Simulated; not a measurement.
# ZnSe (Stilleite, F-43m): vibrational entropy S against temperature, fitted and tested on a withheld row

System: ZnSe (Stilleite, F-43m), 1 Zn and 1 Se in the cell. Cell as run: a = 3.937, b = 3.937, c = 3.937 Å, angles 60.0, 60.0, 60.0°, 2 atoms. From the study “Lattice dynamics of ZnSe (Stilleite, F-43m)”.

Method: DFT LDA, scalar-relativistic, plane waves, PAW. Settings shared by all rows: cutoff 420 eV, 12×12×12 k-mesh, 4×4×4 q-mesh, fixed occupations. The program's warnings: phonon interpolation lacks quadrupole term. Without the field, the optical modes at Γ form one degenerate level at 218 cm⁻¹. With the macroscopic field of the longitudinal modes the top of the zone-centre spectrum lies at 253 cm⁻¹, against 218 cm⁻¹ without it. These are harmonic frequencies at zero temperature: anharmonic shifts, linewidths and thermal expansion are left out.

Harmonic thermodynamic functions per atom, from the density of states. Interpolated from a 4×4×4 q mesh.

Computed values, one withheld:

| temperature (K) | vibrational entropy S (J/mol-atom/K) |
| --- | --- |
| 0 | 0.00 |
| 50 | 4.57 |
| 100 | 12.83 |
| 200 | 26.31 |
| 300 | 35.58 |
| 400 | 42.45 |
| 500 | 47.87 |
| 600 | ? |
| 700 | 56.14 |
| 800 | 59.44 |
| 900 | 62.35 |
| 1000 | 64.96 |

Q: Fit the rows given and predict the vibrational entropy S at temperature = 600 K.

**Law.** At high temperature the harmonic entropy is S = 3R [ln(T/θ₀) + 1] + b/T², with kθ₀ the geometric mean of ħω, so S − 3R ln T is a straight line in 1/T² (3R = 24.943 J/(mol K), T in K). Only rows from 300 K up are used. In symbols, S − 3R ln T = c0 + c1 (10⁴/T²), with vibrational entropy S in J/mol-atom/K.

**Fit.** Least squares on 7 rows: the means are 0.0388556 for 10⁴/T² and -107.152 for S − 3R ln T; the sums about the means are Sxx = 0.00819644 and Sxy = 0.0524864. So c1 = Sxy/Sxx = 6.4036 and c0 = -107.152 − c1 × 0.0388556 = -107.401.

| temperature (K) | 10⁴/T² | S − 3R ln T | computed | fit | computed − fit |
| --- | --- | --- | --- | --- | --- |
| 300 | 0.11111 | -106.6917 | 35.58 | 35.582 | -0.002 |
| 400 | 0.0625 | -106.9975 | 42.45 | 42.447 | 0.003 |
| 500 | 0.04 | -107.1435 | 47.87 | 47.869 | 0.001 |
| 700 | 0.020408 | -107.2662 | 56.14 | 56.136 | 0.004 |
| 800 | 0.015625 | -107.2969 | 59.44 | 59.436 | 0.004 |
| 900 | 0.012346 | -107.3249 | 62.35 | 62.353 | -0.003 |
| 1000 | 0.01 | -107.3429 | 64.96 | 64.966 | -0.006 |

The intercept is 3R (1 − ln θ₀), so θ₀ = exp(1 − c0/3R) = 201 K, or 140 cm⁻¹.

**Prediction.** At temperature = 600 K, 10⁴/T² = 0.027778, the fit gives S − 3R ln T = -107.2231, so the law predicts 52.338 J/mol-atom/K. The computed value is 52.34 J/mol-atom/K, within one unit of its last digit of the prediction. The row lies between fitted rows, so this is an interpolation.

Cost of the run (DFPT phonons, LDA, ZnSe, 2 atoms, k-mesh 12×12×12, cutoff 420 eV, q-mesh 4×4×4): 5.7 min of wall time on 4 threads of Arm Neoverse V1, shared host.

[Hosts, paths, dates, database ids (printed as entryN), source tags and the programs' standing remarks are cut or masked in the printed files.]
